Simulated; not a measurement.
# Charge state 0 of In_Sr-N_O in SrO (Fm-3m)

One charge state (0) of a complex in SrO (Fm-3m), run in a cell of 54 host atoms with 1 Sr and 1 O taken out and 1 In and 1 N put in.

Program: an electronic-structure code. Level of theory: plane-wave PAW DFT, r2SCAN; relaxation and single points of a defect supercell. Results are calculated unless marked as measured.

**1. The structure**

The cell holds 54 atoms: 26 Sr, 26 O, 1 In and 1 N. Its edges and angles: a = 10.947 Å, b = 10.947 Å, c = 10.947 Å, α = 60.0°, β = 60.0°, γ = 60.0°. It derives from SrO (space group Fm-3m). Nearest the centre at fractional (0.417, 0.583, 0.583): In27 at 1.29 Å, N36 at 1.29 Å, O34 at 2.88 Å, O30 at 2.88 Å, Sr15 at 2.88 Å, Sr11 at 2.88 Å, O52 at 2.88 Å, O48 at 2.88 Å.

As a file:

```xyz
54
Lattice="0.0000 7.7404 7.7404 7.7404 0.0000 7.7404 7.7404 7.7404 0.0000" Properties=species:S:1:pos:R:3 pbc="T T T"
Sr    2.5801    2.5801    2.5801
O     0.0000    0.0000    0.0000
Sr    5.1603    5.1603    2.5801
O     2.5801    2.5801    0.0000
Sr    7.7404    7.7404    2.5801
O     5.1603    5.1603    0.0000
Sr    5.1603    2.5801    5.1603
O     2.5801    0.0000    2.5801
Sr    7.7404    5.1603    5.1603
O     5.1603    2.5801    2.5801
Sr   10.3205    7.7404    5.1603
O     7.7404    5.1603    2.5801
Sr    7.7404    2.5801    7.7404
O     5.1603    0.0000    5.1603
Sr   10.3205    5.1603    7.7404
O     7.7404    2.5801    5.1603
Sr   12.9007    7.7404    7.7404
O    10.3205    5.1603    5.1603
Sr    2.5801    5.1603    5.1603
O     0.0000    2.5801    2.5801
Sr    5.1603    7.7404    5.1603
O     2.5801    5.1603    2.5801
Sr    7.7404   10.3205    5.1603
O     5.1603    7.7404    2.5801
Sr    5.1603    5.1603    7.7404
O     2.5801    2.5801    5.1603
In    7.7404    7.7404    7.7404
O     5.1603    5.1603    5.1603
Sr   10.3205   10.3205    7.7404
O     7.7404    7.7404    5.1603
Sr    7.7404    5.1603   10.3205
O     5.1603    2.5801    7.7404
Sr   10.3205    7.7404   10.3205
O     7.7404    5.1603    7.7404
Sr   12.9007   10.3205   10.3205
N    10.3205    7.7404    7.7404
Sr    2.5801    7.7404    7.7404
O     0.0000    5.1603    5.1603
Sr    5.1603   10.3205    7.7404
O     2.5801    7.7404    5.1603
Sr    7.7404   12.9007    7.7404
O     5.1603   10.3205    5.1603
Sr    5.1603    7.7404   10.3205
O     2.5801    5.1603    7.7404
Sr    7.7404   10.3205   10.3205
O     5.1603    7.7404    7.7404
Sr   10.3205   12.9007   10.3205
O     7.7404   10.3205    7.7404
Sr    7.7404    7.7404   12.9007
O     5.1603    5.1603   10.3205
Sr   10.3205   10.3205   12.9007
O     7.7404    7.7404   10.3205
Sr   12.9007   12.9007   12.9007
O    10.3205   10.3205   10.3205
```

Known beforehand: the electronic dielectric constant, 3.86, and the static one, 21.43, computed on the host (DFPT, PBEsol, on the r2SCAN cell), and a cell off the functional's own equilibrium shifts the ionic part.

The cell's shortest repeat is 10.9 Å.

**2. Relaxing the atoms, r2SCAN**

Random displacements of about 0.05 Å break the site symmetry at the start, so that the relaxation can reach a distorted minimum if there is one. Forces are taken at one point at (¼, ¼, ¼).

q0.relax/input.yaml reads:

```yaml
crystal:
  lattice:
    - [0.0, 2.58013597, 2.58013597]
    - [2.58013597, 0.0, 2.58013597]
    - [2.58013597, 2.58013597, 0.0]
  atoms:
    - { symbol: Sr, position: [0.5, 0.5, 0.5] }
    - { symbol: O, position: [0.0, 0.0, 0.0] }
  supercell: [3, 3, 3]
  defects:
    - { substitution: { at: 26, symbol: In } }
    - { substitution: { at: 35, symbol: "N" } }
basis:
  ecutwfc: 500
  xc_grid: 2
hamiltonian:
  xc: r2scan
  pseudopotentials: { kind: paw, paw: { folder: soft_1 } }
kpoints:
  mp_grid: { grid: [1, 1, 1], shift: [0.25, 0.25, 0.25] }
scf:
  occupations: { method: fixed }
  max_iter: 100
output:
  forces: true
  charged_corrections:
    epsilon: 3.86
    static_epsilon: 21.43
    defect_position: [0.416667, 0.583333, 0.583333]
relax:
  f_tol: 0.02
  max_steps: 80
  random_displacement: { amplitude: 0.05, seed: 303 }
checkpoint:
  write: "../q0.relax.run"
  compress: false
  write_wavefunctions: true
  write_every: 100000
```

Launch:

```sh
$ dft run input.yaml --threads 4 --pin off --max-ram 15073MiB --backend cpu --events-out ev --progress --plain --runs-dir out
```

Numbers of over 12 decimals in the logs are rounded to 6 here.

What it wrote:

```text
[... repeated set-up lines and file paths are left out, and long positions are rounded to six places ...]
Engine: dft, aarch64-unknown-linux-gnu
Pseudopotentials: kind: paw
Pseudopotential: Sr, paw, valence charge 10, recommended cutoff 500 eV (meta_gga), soft_1/Sr.paw
Pseudopotential: O, paw, valence charge 6, recommended cutoff 500 eV (meta_gga), soft_1/O.paw
Pseudopotential: In, paw, valence charge 13, recommended cutoff 500 eV (meta_gga), soft_1/In.paw
Pseudopotential: N, paw, valence charge 5, recommended cutoff 500 eV (meta_gga), soft_1/N.paw
Functional definition: r2SCAN
  parameter k0 = 0.174
  parameter k1 = 0.065
  parameter a1 = 4.9479
  exchange = r2scan_x(k0 = k0, k1 = k1, a1 = a1)
  correlation = r2scan_c
Crystal: 54 atoms, lattice volume = 927.516 Å³
Basis set: ecut = 500 eV, 23505 PW (Γ), exchange–correlation on 160×160×160 points (8 copies of the dense FFT grid, shifted against one another)
Bands: 271, of which v1, the nominal top of the filled ones, is band 217 counted from 1 (216 counted from 0)
Symmetry: 1 space group operations
k-points: 1
Non-local potential: Sr, projectors of the file, l = 0: 3, l = 1: 2, l = 2: 2
Non-local potential: O, projectors of the file, l = 0: 2, l = 1: 2, l = 2: 1
Non-local potential: In, projectors of the file, l = 0: 2, l = 1: 2, l = 2: 2, l = 3: 1
Non-local potential: N, projectors of the file, l = 0: 2, l = 1: 2, l = 2: 1
PAW form: soft (Blöchl's): semilocal exchange-correlation on the pseudo side does not see the compensation charge
PAW frozen core: Sr, regenerated for the run's functional (the file was generated under x = pbe(κ = 0.804, μ = 0.219515), c = pbe(β = 0.066725))
PAW frozen core: O, regenerated for the run's functional (the file was generated under x = pbe(κ = 0.804, μ = 0.219515), c = pbe(β = 0.066725))
PAW frozen core: In, regenerated for the run's functional (the file was generated under x = pbe(κ = 0.804, μ = 0.219515), c = pbe(β = 0.066725))
PAW frozen core: N, regenerated for the run's functional (the file was generated under x = pbe(κ = 0.804, μ = 0.219515), c = pbe(β = 0.066725))
PAW one-centre angular grid: Sr, 302 points (default); XC on 160 Gauss nodes
PAW one-centre angular grid: O, 302 points (default); XC on 160 Gauss nodes
PAW one-centre angular grid: In, 590 points (default); XC on 160 Gauss nodes
PAW one-centre angular grid: N, 302 points (default); XC on 160 Gauss nodes
Initial density: superposition of atomic densities (chi_scale 0.1, normalization cell, long waves kept (reshape's long-wave potential 0.14 eV rms))
Initial wavefunctions: pseudopotential atomic-orbital guess
Functional: x = r2scan, c = r2scan; τ floored in thin density (d = 2e-4 eV/Å³)
SCF iter   1: F=—  HF=-113302.267247 eV  |F-HF|=—  |Δ(HF+E_count)|=         —  Δρ=7.77e-2  dr2=5.78e1  dr2_τ=2.28e0  ethr=3.10e-3  ⟨swp⟩=7.0  Hψ=1018  notcnv=0  defer=54
preconditioner: auto → Resta (q_TF=auto, 2.404 Å⁻¹)  ε∞=3.2  [insulator: Δε(μ)=2.550 eV  Ē_g=15.948 eV  n_scr=228 (ndim 8)  ℏωp=23.8 eV  f_vac=0.000  ε∞_Penn≈3.2]
SCF iter   2: F=—  HF=-113297.595880 eV  |F-HF|=—  |Δ(HF+E_count)|=    4.67e0  Δρ=3.53e-2  dr2=1.38e1  dr2_τ=1.92e0  ethr=3.10e-3  ⟨swp⟩=8.0  Hψ=867  notcnv=0  defer=52
SCF iter   3: F=—  HF=-113296.744805 eV  |F-HF|=—  |Δ(HF+E_count)|=   8.51e-1  Δρ=1.68e-2  dr2=3.49e0  dr2_τ=1.75e-1  ethr=3.10e-3  ⟨swp⟩=3.0  Hψ=379  notcnv=0  defer=50
SCF iter   4: F=—  HF=-113297.584532 eV  |F-HF|=—  |Δ(HF+E_count)|=   8.40e-1  Δρ=1.42e-2  dr2=2.12e0  dr2_τ=2.03e-1  ethr=8.05e-4  ⟨swp⟩=4.0  Hψ=391  notcnv=0  defer=50
SCF iter   5: F=—  HF=-113297.316281 eV  |F-HF|=—  |Δ(HF+E_count)|=   2.68e-1  Δρ=2.91e-3  dr2=6.39e-2  dr2_τ=6.63e-3  ethr=4.88e-4  ⟨swp⟩=4.0  Hψ=682  notcnv=0  defer=50
SCF iter   6: F=—  HF=-113297.337758 eV  |F-HF|=—  |Δ(HF+E_count)|=   2.15e-2  Δρ=8.00e-4  dr2=5.23e-3  dr2_τ=6.53e-4  ethr=1.47e-5  ⟨swp⟩=5.0  Hψ=383  notcnv=0  defer=52
SCF iter   7: F=—  HF=-113297.341323 eV  |F-HF|=—  |Δ(HF+E_count)|=   3.56e-3  Δρ=4.50e-4  dr2=1.64e-3  dr2_τ=1.69e-4  ethr=1.21e-6  ⟨swp⟩=2.0  Hψ=463  notcnv=0  defer=52
SCF iter   8: F=—  HF=-113297.341106 eV  |F-HF|=—  |Δ(HF+E_count)|=   2.17e-4  Δρ=1.08e-4  dr2=8.13e-5  dr2_τ=8.37e-6  ethr=3.78e-7  ⟨swp⟩=2.0  Hψ=414  notcnv=0  defer=52
SCF iter   9: F=—  HF=-113297.341132 eV  |F-HF|=—  |Δ(HF+E_count)|=   2.55e-5  Δρ=3.80e-5  dr2=1.31e-5  dr2_τ=1.28e-6  ethr=1.87e-8  ⟨swp⟩=3.0  Hψ=413  notcnv=0  defer=52
SCF iter  10: F=-113297.341129 eV  HF=-113297.341131 eV  |F-HF|=1.39e-6  |Δ(HF+E_count)|=   9.76e-7  Δρ=1.60e-5  dr2=2.27e-6  dr2_τ=2.62e-7  ethr=2.30e-9  ⟨swp⟩=5.0  Hψ=793  notcnv=0
SCF 1 converged in 10 iterations: F = -113297.341129 eV  dr2 = 2.27e-6
  greatest PAW one-centre occupation: 0.989 electrons in one spin orbital (limit 2), on the Sr atom at site 32 (counted from 0), in its partial waves of l = 0
relax step   1: F+E_penalty+E_count = -113297.34112919 eV  Δ(F+E_penalty+E_count) = +0.000e0 eV  max|allowed force component| = 1.817e0 eV/Å  Δτ_max = 0.0000 Å  (10 SCF iters, dr2 threshold 1.00e-5 eV, accepted)
[... the SCF cycles and remarks between the steps are left out from here to the last step ...]
relax step   2: F+E_penalty+E_count = -113298.20576767 eV  Δ(F+E_penalty+E_count) = -8.646e-1 eV  max|allowed force component| = 8.290e-1 eV/Å  Δτ_max = 0.1973 Å  (7 SCF iters, dr2 threshold 1.00e-4 eV, accepted)
relax step   3: F+E_penalty+E_count = -113298.42489058 eV  Δ(F+E_penalty+E_count) = -2.191e-1 eV  max|allowed force component| = 3.002e-1 eV/Å  Δτ_max = 0.1369 Å  (6 SCF iters, dr2 threshold 4.29e-5 eV, accepted)
relax step   4: F+E_penalty+E_count = -113298.48057151 eV  Δ(F+E_penalty+E_count) = -5.568e-2 eV  max|allowed force component| = 2.625e-1 eV/Å  Δτ_max = 0.0563 Å  (6 SCF iters, dr2 threshold 1.18e-5 eV, accepted)
relax step   5: F+E_penalty+E_count = -113298.50745411 eV  Δ(F+E_penalty+E_count) = -2.688e-2 eV  max|allowed force component| = 2.578e-1 eV/Å  Δτ_max = 0.0448 Å  (6 SCF iters, dr2 threshold 9.03e-6 eV, accepted)
relax step   6: F+E_penalty+E_count = -113298.52658209 eV  Δ(F+E_penalty+E_count) = -1.913e-2 eV  max|allowed force component| = 2.221e-1 eV/Å  Δτ_max = 0.0382 Å  (5 SCF iters, dr2 threshold 5.08e-5 eV, accepted)
relax step   7: F+E_penalty+E_count = -113298.54571491 eV  Δ(F+E_penalty+E_count) = -1.913e-2 eV  max|allowed force component| = 7.562e-1 eV/Å  Δτ_max = 0.1961 Å  (7 SCF iters, dr2 threshold 3.66e-5 eV, accepted)
relax step   8: F+E_penalty+E_count = -113298.57319913 eV  Δ(F+E_penalty+E_count) = -2.748e-2 eV  max|allowed force component| = 1.261e-1 eV/Å  Δτ_max = 0.0732 Å  (5 SCF iters, dr2 threshold 1.00e-4 eV, accepted)
relax step   9: F+E_penalty+E_count = -113298.57544734 eV  Δ(F+E_penalty+E_count) = -2.248e-3 eV  max|allowed force component| = 3.366e-2 eV/Å  Δτ_max = 0.0235 Å  (7 SCF iters, dr2 threshold 9.94e-7 eV, accepted)
SCF iter   1: F=—  HF=-113298.570464 eV  |F-HF|=—  |Δ(HF+E_count)|=         —  Δρ=4.67e-4  dr2=1.50e-3  dr2_τ=1.23e-2  ethr=3.23e-6  ⟨swp⟩=6.0  Hψ=648  notcnv=0  defer=52
SCF iter   2: F=—  HF=-113298.574077 eV  |F-HF|=—  |Δ(HF+E_count)|=   3.61e-3  Δρ=2.14e-4  dr2=2.87e-4  dr2_τ=3.75e-5  ethr=3.46e-7  ⟨swp⟩=3.0  Hψ=577  notcnv=0  defer=52
SCF iter   3: F=—  HF=-113298.574076 eV  |F-HF|=—  |Δ(HF+E_count)|=   1.09e-6  Δρ=9.45e-5  dr2=8.23e-5  dr2_τ=6.78e-6  ethr=6.61e-8  ⟨swp⟩=2.0  Hψ=415  notcnv=0  defer=51
SCF iter   4: F=—  HF=-113298.575800 eV  |F-HF|=—  |Δ(HF+E_count)|=   1.72e-3  Δρ=4.37e-5  dr2=1.47e-5  dr2_τ=1.87e-6  ethr=1.90e-8  ⟨swp⟩=2.0  Hψ=332  notcnv=0  defer=50
SCF iter   5: F=—  HF=-113298.575801 eV  |F-HF|=—  |Δ(HF+E_count)|=   8.46e-7  Δρ=1.04e-5  dr2=1.02e-6  dr2_τ=8.63e-8  ethr=3.40e-9  ⟨swp⟩=2.0  Hψ=415  notcnv=0  defer=50
SCF iter   6: F=—  HF=-113298.575802 eV  |F-HF|=—  |Δ(HF+E_count)|=   3.08e-7  Δρ=8.15e-6  dr2=6.36e-7  dr2_τ=7.68e-8  ethr=2.34e-10  ⟨swp⟩=3.0  Hψ=417  notcnv=0  defer=50
SCF iter   7: F=-113298.575801 eV  HF=-113298.575801 eV  |F-HF|=9.90e-10  |Δ(HF+E_count)|=   8.55e-8  Δρ=1.52e-6  dr2=1.54e-8  dr2_τ=1.56e-9  ethr=2.30e-11  ⟨swp⟩=3.0  Hψ=1110  notcnv=0
SCF 10 converged in 7 iterations: F = -113298.575801 eV  dr2 = 1.54e-8
relax step  10: F+E_penalty+E_count = -113298.57580144 eV  Δ(F+E_penalty+E_count) = -3.541e-4 eV  max|allowed force component| = 4.411e-3 eV/Å  Δτ_max = 0.0131 Å  (7 SCF iters, accepted)
NSCF: frozen V_eff on 1 k-points
the band table was solved once a step of the walk had ended and its energy, with any forces and stress, was formed, with the checks that follow a solve (1440 applications of the Hamiltonian). They found nothing against the state; [...]
iter 1 solved again at ethr=3.60e-12 eV; its pass at ethr=3.10e-3 eV (dr2=1.56e-8 eV) is discarded
SCF iter   1: F=—  HF=-113298.575801 eV  |F-HF|=—  |Δ(HF+E_count)|=         —  Δρ=1.53e-6  dr2=1.55e-8  dr2_τ=1.56e-9  ethr=3.60e-12  ⟨swp⟩=2.0  Hψ=851  notcnv=0
SCF iter   2: F=-113298.575801 eV  HF=-113298.575801 eV  |F-HF|=8.44e-10  |Δ(HF+E_count)|=   2.07e-9  Δρ=7.94e-7  dr2=4.01e-9  dr2_τ=4.50e-10  ethr=3.57e-12  ⟨swp⟩=4.0  Hψ=660  notcnv=0
SCF 11 converged in 2 iterations: F = -113298.575801 eV  dr2 = 4.01e-9
NSCF: frozen V_eff on 1 k-points
the band table was solved once a step of the walk had ended and its energy, with any forces and stress, was formed, with the checks that follow a solve (972 applications of the Hamiltonian). They found nothing against the state; [...]
SCF converged after 2 iterations
Free energy (F): -113298.575801 eV
Harris-Foulkes:  -113298.575801 eV  (|F-HF|=8.44e-10)
Internal energy: -113298.575801 eV  (E = F + TS)
E sigma→0 (E₀):  -113298.575801 eV
Fermi energy:    8.529039 eV
--- Per-component energies (eV) ---
  E_band       = -1883.093441
  E_kinetic    = 10885.580221
  E_local      = -24439.649647  (includes V_loc(G=0)·N_el)
  E_nonlocal   = 7754.550243
  E_hartree    = 6719.043077
  E_xc         = -6377.039481
  E_vxc        = -7343.941839  (∫ρ·V_xc dr)
  E_paw        = -79150.726957  (= ΣΔE_a)
  E_vpaw       = -2599.914573  (= ΣTr[D̂ρ^β])
  E_aug_tail   = 0.006943  (compensation charges beyond the density's cutoff)
  E_vtau       = 422.189659  (kinetic-family band-sum trace: ∫τ·v_τ [+ j·A + Jᵃ·Aᵃ] dr)
  E_ewald      = -28686.648774
  E_core_change = -3.691426  (= ΣΔE_core)
  E_smearing   = -0.000000  (= −TS)
  E_closure    = 0.000000  (closes the sum)
  Σ components = -113298.575801   (vs F -113298.575801, Δ=0.00e0)
--- Forces (eV/Å), atoms counted from 1 ---
  atom   1  Sr     0.00022938     0.00051008    -0.00044474
  atom   2  O     -0.00176492    -0.00076221     0.00093486
  [... 8 atoms left out ...]
  atom  11  Sr    -0.00079551    -0.00035399    -0.00339248
  [... 3 atoms left out ...]
  atom  15  Sr    -0.00337654    -0.00208700    -0.00030564
  [... 11 atoms left out ...]
  atom  27  In     0.00262818    -0.00119240     0.00201385
  [... 1 atom left out ...]
  atom  29  Sr    -0.00093641     0.00306812     0.00026483
  atom  30  O     -0.00004348     0.00107852    -0.00028042
  [... 2 atoms left out ...]
  atom  33  Sr    -0.00351466     0.00014461     0.00241246
  atom  34  O      0.00190734     0.00024723    -0.00140596
  [... 1 atom left out ...]
  atom  36  N     -0.00340574    -0.00178770     0.00248569
  [... 11 atoms left out ...]
  atom  48  O      0.00019568    -0.00064150    -0.00104533
  [... 3 atoms left out ...]
  atom  52  O      0.00218636     0.00130990    -0.00030919
  [... 2 atoms left out ...]
  max |Σ_I F_I| component: 8.83e-3 eV/Å
--- Band table (eV) ---
  k-point 0: bands = ["-26.0122", "-25.9992", "-25.9142", "-25.8984", [... 263 left out ...] "15.5047", "15.5618", "15.6121", "15.6383"]
--- Relaxed structure (10 steps of the walk, 10 accepted, 0 SCFs on fresh bases) ---
  F+E_penalty+E_count = -113298.57580144 eV   max|allowed force component| = 4.411e-3 eV/Å
  atoms:
    - { symbol: Sr, position: [0.166153, 0.166235, 0.167565] }
    - { symbol: O, position: [0.000959, 0.003365, -0.005277] }
    [... 8 atoms left out ...]
    - { symbol: Sr, position: [0.166614, 0.497822, 0.834182] }
    [... 3 atoms left out ...]
    - { symbol: Sr, position: [0.170530, 0.828866, 0.496462] }
    [... 11 atoms left out ...]
    - { symbol: In, position: [0.491390, 0.490020, 0.527304] }
    [... 1 atom left out ...]
    - { symbol: Sr, position: [0.501444, 0.497778, 0.834108] }
    - { symbol: O, position: [0.340444, 0.335552, 0.662511] }
    [... 2 atoms left out ...]
    - { symbol: Sr, position: [0.504242, 0.828838, 0.496414] }
    - { symbol: O, position: [0.326342, 0.672282, 0.325491] }
    [... 1 atom left out ...]
    - { symbol: N, position: [0.353470, 0.645378, 0.647861] }
    [... 11 atoms left out ...]
    - { symbol: O, position: [0.661396, 0.335635, 0.662559] }
    [... 3 atoms left out ...]
    - { symbol: O, position: [0.675758, 0.672394, 0.325603] }
    [... 2 atoms left out ...]
```

Elapsed: 3.2 min, on 4 threads of Arm Neoverse V2, shared host; peak memory 2.4 GiB.

Relaxation path:

| step | energy less that of the first step (eV) | largest force component (eV/Å) |
| --- | --- | --- |
| 1 | 0.0000 | 1.8174 |
| 2 | -0.8646 | 0.8290 |
| 3 | -1.0838 | 0.3002 |
| 4 | -1.1394 | 0.2625 |
| 5 | -1.1663 | 0.2578 |
| 6 | -1.1855 | 0.2221 |
| 7 | -1.2046 | 0.7562 |
| 8 | -1.2321 | 0.1261 |
| 9 | -1.2343 | 0.0337 |
| 10 | -1.2347 | 0.0044 |

The atoms that moved most (Å, from the sites as typed, ahead of the random displacement, the mean shift of all atoms taken out):

| atom | dx | dy | dz | length |
| --- | --- | --- | --- | --- |
| O46 | 0.516 | 0.008 | -0.009 | 0.516 |
| N36 | -0.313 | 0.011 | -0.009 | 0.313 |
| In27 | 0.132 | 0.145 | -0.144 | 0.243 |
| O52 | -0.018 | 0.011 | 0.115 | 0.117 |
| O34 | -0.019 | -0.114 | -0.011 | 0.116 |
| Sr37 | -0.093 | -0.009 | 0.010 | 0.094 |
| O30 | -0.017 | 0.023 | 0.072 | 0.078 |
| O48 | -0.016 | -0.072 | -0.023 | 0.077 |

The largest force component ends at 0.0044 eV/Å, within the tolerance of 0.02 eV/Å. The energy fell by 1.23 eV, counted from the randomly displaced start.

Neighbours of the ideal centre at the end:

| atom | distance (Å) |
| --- | --- |
| N36 | 0.980 |
| In27 | 1.174 |
| O48 | 2.826 |
| O30 | 2.827 |
| Sr15 | 2.855 |
| Sr33 | 2.855 |
| Sr29 | 2.895 |
| Sr11 | 2.896 |

(Continued in part 2 of 2.)

[Logs are printed without paths, hosts, clocks, repeated set-up lines and the standing remarks that a program may print on its own settings, such as how far it seeks lower states.]

[Hosts, paths, dates, database ids (printed as entryN), source tags and the programs' standing remarks are cut or masked in the printed files.]

[A defect's name tells the site on which it was built; relaxed atoms can leave that site.]

[For some hosts the program warned that the k-mesh of the response run may be too coarse for force constants and the static dielectric constant; such warnings are not shown here.]
